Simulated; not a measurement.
# Quasiparticle gap of Te2Mo (layers cut from the bulk crystal)

How far does one-shot GW move the PBEsol gap of Te2Mo (layers cut from the bulk crystal)?

Calculated with an electronic-structure code; PBEsol, then G0W0 on it, plane waves, PAW.

## 1. The starting structure

The cell holds 9 atoms: 6 Te and 3 Mo. Cell: a = 3.518 Å, b = 3.518 Å, c = 62.400 Å, α = 90.0°, β = 90.0°, γ = 120.0°. It derives from Te2Mo. Regions: layer 1, 3 atoms (2 Te and 1 Mo); layer 2, 3 atoms (2 Te and 1 Mo); layer 3, 3 atoms (2 Te and 1 Mo). Vacuum lies along c.

The start is a generated structure, not a measured one. At the settings of the band run the largest force is still 0.12 eV/Å. Spin-orbit coupling is left out unless a step names it. The default PAW set here is soft_2. Its files were made with PBE. The Coulomb interaction is cut off across the vacuum.

## 2. Relaxing the structure

A relaxation at this level of theory: leftover forces would pass straight into the levels.

This step: DFT, PBEsol-D3(BJ), plane waves, PAW.

File input.yaml:

```yaml
crystal:
  lattice:
    - [3.5182, 0.0, 0.0]
    - [-1.7591, 3.0468505756, 0.0]
    - [0.0, 0.0, 62.4]
  atoms:
    - { symbol: Te, position: [0.33333333, 0.66666667, 0.3591443225] }
    - { symbol: Mo, position: [0.66666667, 0.33333333, 0.388032051] }
    - { symbol: Te, position: [0.33333333, 0.66666667, 0.4169197795] }
    - { symbol: Te, position: [0.66666667, 0.33333333, 0.4711122715] }
    - { symbol: Mo, position: [0.33333333, 0.66666667, 0.5] }
    - { symbol: Te, position: [0.66666667, 0.33333333, 0.5288877285] }
    - { symbol: Te, position: [0.33333333, 0.66666667, 0.5830802205] }
    - { symbol: Mo, position: [0.66666667, 0.33333333, 0.611967949] }
    - { symbol: Te, position: [0.33333333, 0.66666667, 0.6408556775] }
  periodic: [true, true, false]
kpoints:
  mp_grid: { grid: [9, 9, 1] }
hamiltonian:
  xc: pbesol
  dispersion: d3bj
scf:
  occupations: { method: fermi_dirac, width: 0.02 }
relax:
  f_tol: 0.01
  max_steps: 100
  cell: {}
```

On the command line:

```
$ dft run input.yaml --threads 32 --pin off --max-ram 129024MiB --backend cuda --events-out ev --progress --plain --runs-dir out --devices 1 --max-vram 157GiB  # rebuilt from the run's record
```

Numbers of over 12 decimals in the logs are rounded to 6 here.

The program printed:

```text
The last accepted step is kept in <dir> (removed where the run ends without a failure and the disk answers)
GPUs: using 1 of 1 available (devices: 1).
Engine: dft, aarch64-unknown-linux-gnu
Pseudopotentials: kind: paw
Pseudopotential: Te, paw, valence charge 16, recommended cutoff 420 eV (normal), Te.paw
Pseudopotential: Mo, paw, valence charge 14, recommended cutoff 420 eV (normal), Mo.paw
Functional definition: PBEsol
  exchange = pbesol_x
  correlation = pbesol_c
[...]
Crystal: 9 atoms, lattice volume = 668.892 Å³
Basis set: ecut = 420 eV, 12995 PW (Γ), exchange–correlation on 48×48×864 points (8 copies of the dense FFT grid, shifted against one another)
Bands: 83, of which v1, the nominal top of the filled ones, is band 69 counted from 1 (68 counted from 0)
Symmetry: 12 space group operations
Space group: P-6m2 (ITA 187), of the structure as read, at distance tolerance 8.7e-5 Å
k-points: 12 of 81 (time reversal used)
Non-local potential: Te, projectors of the file, l = 0: 2, l = 1: 2, l = 2: 2, l = 3: 2
Non-local potential: Mo, projectors of the file, l = 0: 3, l = 1: 2, l = 2: 2, l = 3: 1
PAW form: soft (Blöchl's): semilocal exchange-correlation on the pseudo side does not see the compensation charge
PAW frozen core: Te, regenerated for the run's functional, and the local potential with it (the file was generated under x = pbe(κ = 0.804, μ = 0.219515), c = pbe(β = 0.066725))
PAW frozen core: Mo, regenerated for the run's functional, and the local potential with it (the file was generated under x = pbe(κ = 0.804, μ = 0.219515), c = pbe(β = 0.066725))
PAW one-centre angular grid: Te, 590 points (default); XC on 64 Gauss nodes
PAW one-centre angular grid: Mo, 590 points (default); XC on 64 Gauss nodes
Initial density: superposition of atomic densities (neutral atoms: chi_scale 0, normalization atom), corrected by the library's trained network
Initial wavefunctions: pseudopotential atomic-orbital guess
[...]
Functional: x = pbesol(κ = 0.804, μ = 0.123457), c = pbesol(β = 0.046)
SCF iter   1: F=—  HF=-56108.077965 eV  |F-HF|=—  |Δ(HF+E_count)|=         —  Δρ=3.23e-3  dr2=1.22e-1  ethr=1.77e-3  ⟨swp⟩=14.8  Hψ=6278  notcnv=0  defer=2
preconditioner: auto → Resta (q_TF=auto, 2.097 Å⁻¹)  ε∞=3.2  [insulator: Δε(μ)=0.874 eV  Ē_g=7.192 eV  σ=0.020 eV  W_gap=1.00  n_scr=82 (ndim 8)  ℏωp=10.6 eV  f_vac=0.657  D(μ)=0.00/eV (n_scr^D=0)  ε∞_Penn≈3.2  vacuum switching on, ρ_ref=3.8e-3 e/Å³]
SCF iter   2: F=—  HF=-56108.084927 eV  |F-HF|=—  |Δ(HF+E_count)|=   6.96e-3  Δρ=2.17e-3  dr2=1.99e-1  ethr=8.81e-5  ⟨swp⟩=4.3  Hψ=2126  notcnv=0  defer=76
[...]
SCF iter  10: F=-56108.075831 eV  HF=-56108.075831 eV  |F-HF|=3.39e-9  |Δ(HF+E_count)|=   8.34e-8  Δρ=1.82e-6  dr2=4.59e-8  ethr=7.25e-11  ⟨swp⟩=5.2  Hψ=4813  notcnv=0
SCF 1 converged in 10 iterations: F = -56108.075831 eV  dr2 = 4.59e-8
  greatest PAW one-centre occupation: 0.999 electrons in one spin orbital (limit 2), on the Mo atom at site 4 (counted from 0), in its partial waves of l = 0
relax step   1: F+E_penalty+E_count = -56108.07583130 eV  Δ(F+E_penalty+E_count) = +0.000e0 eV  max|allowed force component| = 2.499e-1 eV/Å  Δτ_max = 0.0000 Å  P = -9.277 N/m  Ω = 668.892 Å³  fix = [c, alpha, beta]  reactions: c +0.000 N/m  (10 SCF iters, dr2 threshold 1.00e-7 eV, accepted)
[...]
relax step   2: F+E_penalty+E_count = -56108.19101811 eV  Δ(F+E_penalty+E_count) = -1.152e-1 eV  max|allowed force component| = 2.013e-1 eV/Å  Δτ_max = 0.1974 Å  P = +8.484 N/m  Ω = 611.508 Å³  energy of the carried Pulay correction = +3.780e-3 eV  fix = [c, alpha, beta]  reactions: c +0.000 N/m  (10 SCF iters, dr2 threshold 9.00e-7 eV, accepted)
[...]
relax step   3: F+E_penalty+E_count = -56108.30756149 eV  Δ(F+E_penalty+E_count) = -1.165e-1 eV  max|allowed force component| = 1.163e-1 eV/Å  Δτ_max = 0.1908 Å  P = -0.875 N/m  Ω = 639.643 Å³  energy of the carried Pulay correction = +1.885e-3 eV  fix = [c, alpha, beta]  reactions: c +0.000 N/m  (10 SCF iters, dr2 threshold 9.00e-7 eV, accepted)
[...]
relax step   4: F+E_penalty+E_count = -56108.31034931 eV  Δ(F+E_penalty+E_count) = -2.788e-3 eV  max|allowed force component| = 1.155e-2 eV/Å  Δτ_max = 0.0168 Å  P = +0.044 N/m  Ω = 638.598 Å³  energy of the carried Pulay correction = +1.954e-3 eV  fix = [c, alpha, beta]  reactions: c +0.000 N/m  (7 SCF iters, dr2 threshold 8.45e-7 eV, accepted)
[...]
relax step   5: F+E_penalty+E_count = -56108.31040176 eV  Δ(F+E_penalty+E_count) = -5.245e-5 eV  max|allowed force component| = 1.421e-3 eV/Å  Δτ_max = 0.0056 Å  P = +0.002 N/m  Ω = 638.528 Å³  energy of the carried Pulay correction = +1.959e-3 eV  fix = [c, alpha, beta]  reactions: c +0.000 N/m  (8 SCF iters, dr2 threshold 8.33e-9 eV, accepted)
[...]
relax step   6: F+E_penalty+E_count = -56108.30841060 eV  Δ(F+E_penalty+E_count) = +1.991e-3 eV  max|allowed force component| = 1.395e-3 eV/Å  Δτ_max = 0.0000 Å  P = +0.003 N/m  Ω = 638.528 Å³  fix = [c, alpha, beta]  reactions: c +0.000 N/m  stress off target by 3.45e-3 N/m on what of the cell is left free  SCF on the basis re-selected at this cell (its energy is not comparable with the rows above)  (10 SCF iters)
basis re-selected at this cell: Δ(F+E_penalty+E_count) = +1.991e-3 eV, ΔP = +0.001 N/m vs the last step (what re-selecting the basis moved, of the pressure what is left beyond the Pulay correction that the steps carried, after the strain that the cell walked since its last selection, with what the two solves' SCF thresholds leave and, on support functions, any second-order correction that the steps lacked; it is no m [...]
SCF converged after 10 iterations
Free energy (F): -56108.308411 eV
Harris-Foulkes:  -56108.308411 eV  (|F-HF|=2.44e-9)
Internal energy: -56108.308411 eV  (E = F + TS)
E sigma→0 (E₀):  -56108.308411 eV
Fermi energy:    -4.267966 eV
--- Per-component energies (eV) ---
  E_band       = -4089.721119
  E_kinetic    = 2424.901832
  E_local      = -1535185.414295  (includes V_loc(G=0)·N_el)
  E_nonlocal   = -1408.322635
  E_hartree    = 767060.415624
  E_xc         = -1294.706795
  E_vxc        = -1320.119230  (∫ρ·V_xc dr)
  E_paw        = -36943.345966  (= ΣΔE_a)
  E_vpaw       = -2721.596157  (= ΣTr[D̂ρ^β])
  E_aug_tail   = -0.000971  (compensation charges beyond the density's cutoff)
  E_ewald      = 749239.741675
  E_disp       = -4.453668  (pairwise vdW)
  E_core_change = 2.876789  (= ΣΔE_core)
  E_smearing   = -0.000000  (= −TS)
  E_closure    = 0.000000  (closes the sum)
  Σ components = -56108.308411   (vs F -56108.308411, Δ=0.00e0)
--- Forces (eV/Å), atoms counted from 1 ---
  atom   1  Te    -0.00000000     0.00000000    -0.00016875
  atom   2  Mo     0.00000000    -0.00000000    -0.00139478
  atom   3  Te     0.00000000     0.00000000    -0.00006716
  atom   4  Te     0.00000000    -0.00000000     0.00004883
  atom   5  Mo     0.00000000     0.00000000     0.00000000
  atom   6  Te     0.00000000    -0.00000000    -0.00004883
  atom   7  Te     0.00000000     0.00000000     0.00006716
  atom   8  Mo     0.00000000    -0.00000000     0.00139478
  atom   9  Te    -0.00000000     0.00000000     0.00016875
  max |Σ_I F_I| component: 2.78e-17 eV/Å
--- 2D stress c σ (N/m, compression-positive) ---
        0.003451       0.000000       0.000000
        0.000000       0.003451       0.000000
        0.000000       0.000000       0.000000
  P = ½ c Tr σ = 0.0035 N/m
--- Band table (eV; the first three rows and the last of 12) ---
[... rows of the band table ...]
  the weakly bound empty levels are not read free of the cell's end (no_gap_told)
--- Relaxed structure (5 steps of the walk, 5 accepted, 1 SCFs on fresh bases) ---
  F+E_penalty+E_count = -56108.30841060 eV   max|allowed force component| = 1.395e-3 eV/Å   (the final SCF, on the basis selected at the relaxed cell)
  cell:  # Å, volume = 638.5281 Å³
    - [3.437418, 0, 0.0]
    - [-1.718709, 2.976892, 0.0]
    - [0.0, 0.0, 62.4]
  atoms:
    - { symbol: Te, position: [0.333333, 0.666667, 0.364080] }
    - { symbol: Mo, position: [0.666667, 0.333333, 0.393163] }
    - { symbol: Te, position: [0.333333, 0.666667, 0.422308] }
    - { symbol: Te, position: [0.666667, 0.333333, 0.470924] }
    - { symbol: Mo, position: [0.333333, 0.666667, 0.500000] }
    - { symbol: Te, position: [0.666667, 0.333333, 0.529076] }
    - { symbol: Te, position: [0.333333, 0.666667, 0.577692] }
    - { symbol: Mo, position: [0.666667, 0.333333, 0.606837] }
    - { symbol: Te, position: [0.333333, 0.666667, 0.635920] }
```

It took 3.9 s on 1 × NVIDIA GB200 with 32 threads of Arm Neoverse V2, shared host; peak memory 1.2 GiB.

Step by step:

| step | energy less that of the first step (eV) | largest force component (eV/Å) | volume (Å³) |
| --- | --- | --- | --- |
| 1 | 0.0000 | 0.2499 | 668.89 |
| 2 | -0.1152 | 0.2013 | 611.51 |
| 3 | -0.2317 | 0.1163 | 639.64 |
| 4 | -0.2345 | 0.0115 | 638.60 |
| 5 | -0.2346 | 0.0014 | 638.53 |
| 6* | -0.2326 | 0.0014 | 638.53 |

Relaxation steps marked * repeat the geometry before them on a plane-wave basis chosen anew for their cell, so energy and pressure can jump there.

The run keeps the 12 symmetry operations that it works with, so distortions that break them were not tested.

| cell as run | before | after | change |
| --- | --- | --- | --- |
| a (Å) | 3.518 | 3.437 | -2.3 % |
| b (Å) | 3.518 | 3.437 | -2.3 % |

The atoms that moved most (Å, along periodic axes as changes of fractional coordinates times the final cell, across vacuum about the mean position):

| atom | dx | dy | dz | length |
| --- | --- | --- | --- | --- |
| Te7 | 0.000 | 0.000 | -0.336 | 0.336 |
| Te3 | 0.000 | 0.000 | 0.336 | 0.336 |
| Mo8 | 0.000 | 0.000 | -0.320 | 0.320 |
| Mo2 | 0.000 | 0.000 | 0.320 | 0.320 |
| Te1 | 0.000 | 0.000 | 0.308 | 0.308 |
| Te9 | 0.000 | 0.000 | -0.308 | 0.308 |
| Te4 | 0.000 | 0.000 | -0.012 | 0.012 |
| Te6 | 0.000 | 0.000 | 0.012 | 0.012 |

## 3. Bands along the symmetry lines

Levels along a band path, at the cheap level, show where the edges lie and whether the meshes to come will hold them.

This step: DFT, PBEsol, plane waves, PAW.

The cell differs from the one that the last finished run ended in (c 62.400 → 57.100 Å).

File input.yaml:

```yaml
crystal:
  lattice:
    - [3.4374183584, 0.0, 0.0]
    - [-1.7187091792, 2.9768916218, 0.0]
    - [0.0, 0.0, 57.1]
  atoms:
    - { symbol: Te, position: [0.3333333333, 0.6666666667, 0.351464236] }
    - { symbol: Mo, position: [0.6666666667, 0.3333333333, 0.3832459711] }
    - { symbol: Te, position: [0.3333333333, 0.6666666667, 0.4150962084] }
    - { symbol: Te, position: [0.6666666667, 0.3333333333, 0.4682248637] }
    - { symbol: Mo, position: [0.3333333333, 0.6666666667, 0.5] }
    - { symbol: Te, position: [0.6666666667, 0.3333333333, 0.5317751363] }
    - { symbol: Te, position: [0.3333333333, 0.6666666667, 0.5849037916] }
    - { symbol: Mo, position: [0.6666666667, 0.3333333333, 0.6167540289] }
    - { symbol: Te, position: [0.3333333333, 0.6666666667, 0.648535764] }
  periodic: [true, true, false]
kpoints:
  mp_grid: { grid: [6, 6, 1] }
  band_path:
    path:
      - [0, 0, 0]
      - [0.5, 0, 0]
      - [0.3333333333333, 0.3333333333333, 0]
      - [0, 0, 0]
    npoints: 6
hamiltonian:
  xc: pbesol
scf:
  occupations: { method: fermi_dirac, width: 0.02 }
  n_extra_bands: 7
output:
  eigenvalues: true
  forces: true
  stress: true
```

The program printed:

```text
[...]
GPUs: using 1 of 1 available (devices: 1).
[...]
device memory: the entry about to start is reckoned to put 13.9 GiB on a device that reports 182.5 GiB free (of which the cap on the GPU budget leaves the run 157.0 GiB)
GPU FFT provider: cuFFT
GPU libraries: cuBLAS 13.8.1, cuFFT 12.4.0, cuSOLVER 12.3.2
GPU matrix products: emulated (plane waves: as basis.precision tells), large ones in fixed point in workspaces of 1.00 GiB
Crystal: 9 atoms, lattice volume = 584.294 Å³
Basis set: ecut = 420 eV, 11351 PW (Γ), exchange–correlation on 48×48×768 points (8 copies of the dense FFT grid, shifted against one another)
Bands: 76, of which v1, the nominal top of the filled ones, is band 69 counted from 1 (68 counted from 0)
Symmetry: 12 space group operations
[...]
k-points: 7 of 36 (time reversal used)
[...]
GPU buffer pool allocated for 221184 grid points (all kernels)
GPU transforms: local potential and band sums: pruned to the plane-wave sphere, on 24×24×384
[...]
SCF iter   1: F=—  HF=-56103.863412 eV  |F-HF|=—  |Δ(HF+E_count)|=         —  Δρ=3.75e-3  dr2=1.70e-1  ethr=1.77e-3  ⟨swp⟩=12.6  Hψ=3236  notcnv=0
[...]
SCF iter  10: F=-56103.855407 eV  HF=-56103.855407 eV  |F-HF|=2.41e-8  |Δ(HF+E_count)|=   1.50e-7  Δρ=1.80e-6  dr2=4.39e-8  ethr=7.25e-11  ⟨swp⟩=17.1  Hψ=3311  notcnv=0
SCF 1 converged in 10 iterations: F = -56103.855407 eV  dr2 = 4.39e-8
[...]
NSCF: frozen V_eff on 19 k-points
SCF converged after 10 iterations
Free energy (F): -56103.855407 eV
[...]
Internal energy: -56103.855407 eV  (E = F + TS)
E sigma→0 (E₀):  -56103.855407 eV
Fermi energy:    -4.255396 eV
[...]
--- Forces (eV/Å), atoms counted from 1 ---
  atom   1  Te     0.00000000     0.00000000    -0.11963984
  atom   2  Mo     0.00000000    -0.00000000    -0.08808253
  atom   3  Te    -0.00000000     0.00000000    -0.04547611
  atom   4  Te     0.00000000    -0.00000000     0.00882412
  atom   5  Mo     0.00000000     0.00000000     0.00000000
  atom   6  Te     0.00000000    -0.00000000    -0.00882412
  atom   7  Te    -0.00000000     0.00000000     0.04547611
  atom   8  Mo     0.00000000    -0.00000000     0.08808253
  atom   9  Te     0.00000000     0.00000000     0.11963984
  max |Σ_I F_I| component: 4.63e-17 eV/Å
--- 2D stress c σ (N/m, compression-positive) ---
        7.268533       0.000000       0.000000
        0.000000       7.268533       0.000000
        0.000000       0.000000       0.000000
  P = ½ c Tr σ = 7.2685 N/m
--- Band table (eV; the first three rows and the last of 7) ---
[... rows of the band table ...]
  ° read free of the cell's end (the report's vacuum.weakly_bound_levels)
```

It took 1.9 s on 1 × NVIDIA GB200 with 32 threads; peak memory 1.2 GiB; 6.6 s of CPU time.

Reading the cycles: dr2 is the Hartree energy of the density residual (eV), the measure of convergence; HF is the Harris–Foulkes estimate of the energy, which meets the free energy F at convergence.

Numbers from this step:

```yaml
filled_bands: 69
gap: 0.6275 eV
valence_top_at: k = (0.083, 0.000, 0.000)
conduction_bottom_at: k = (0.222, 0.222, 0.000)
least_direct_gap: 1.093 eV
cell_height: 57.10 Å
thickness_between_outer_atoms: 16.96 Å
ionisation_potential_top_face: 4.563 eV
electron_affinity_top_face: 3.936 eV
```

The gap is indirect, with the least direct gap 0.47 eV higher.

The electronic bands at the labelled points (eV, zero at the top of the highest nominally filled band):

| point | band 66 | band 67 | band 68 | band 69 | band 70 | band 71 | band 72 | band 73 |
| --- | --- | --- | --- | --- | --- | --- | --- | --- |
| Γ | -1.07 | -1.07 | -0.02 | -0.02 | 2.94 | 2.94 | 3.00 | 3.00 |
| halfway | -1.19 | -1.15 | -1.13 | -1.05 | 1.13 | 1.30 | 1.56 | 1.80 |
| M | -1.19 | -0.66 | -0.43 | -0.26 | 1.30 | 1.34 | 1.37 | 1.41 |
| halfway | -1.88 | -0.70 | -0.53 | -0.39 | 1.19 | 1.29 | 1.35 | 1.53 |
| K | -2.05 | -0.53 | -0.38 | -0.22 | 0.88 | 1.01 | 1.01 | 1.02 |
| halfway | -1.14 | -0.95 | -0.83 | -0.75 | 0.66 | 0.94 | 1.30 | 1.57 |
| Γ | -1.07 | -1.07 | -0.02 | -0.02 | 2.94 | 2.94 | 3.00 | 3.00 |

The electronic bands as a text plot (rows in eV):

```
    2.9 |++                                                    ++
    2.7 |  +++                                             ++++
    2.5 |  +++                                             ++++
    2.2 |
    2.0 |     ++++
    1.8 |     +++++++                                  ++++
    1.6 |         ++++++        ++++               ++++++++
    1.4 |         ++++++++++++++++++       ++++++++++++++++
    1.2 |         ++++++++++    ++++++++   ++++
    0.9 |            +++              +++++++++++++++++
    0.7 |                                      ++++++++
    0.5 |
    0.3 |
    0.1 |*****                                             ******
   -0.1 |  ***                          ***                ****
   -0.3 |     ****      ***********************
   -0.6 |     ****      ***************************    ****
   -0.8 |            *******  ******       ************
   -1.0 |*****    ******                           **************
   -1.2 |  *******************                     ************
   -1.4 |     ****   ***      **               ****
   -1.6 |                       **             ****
   -1.9 |                       ******     ****
   -2.1 |                         *************
         Γ                   M           K                      Γ
```

(Continued in part 2 of 2.)

[Paths, hosts, dates, memory and timing lines, banners, echoed tables and standing remarks are left out of the program output.]

[Logs are printed without paths, hosts, clocks, repeated set-up lines and the standing remarks that a program may print on its own settings, such as how far it seeks lower states.]

[Runs of the session that timed out or met a known fault of the program may be left out.]

[Cells called generated may have been cut or substituted from an entry of the Crystallography Open Database or the Materials Project.]

[Hosts, paths, dates, database ids (printed as entryN), source tags and the programs' standing remarks are cut or masked in the printed files.]
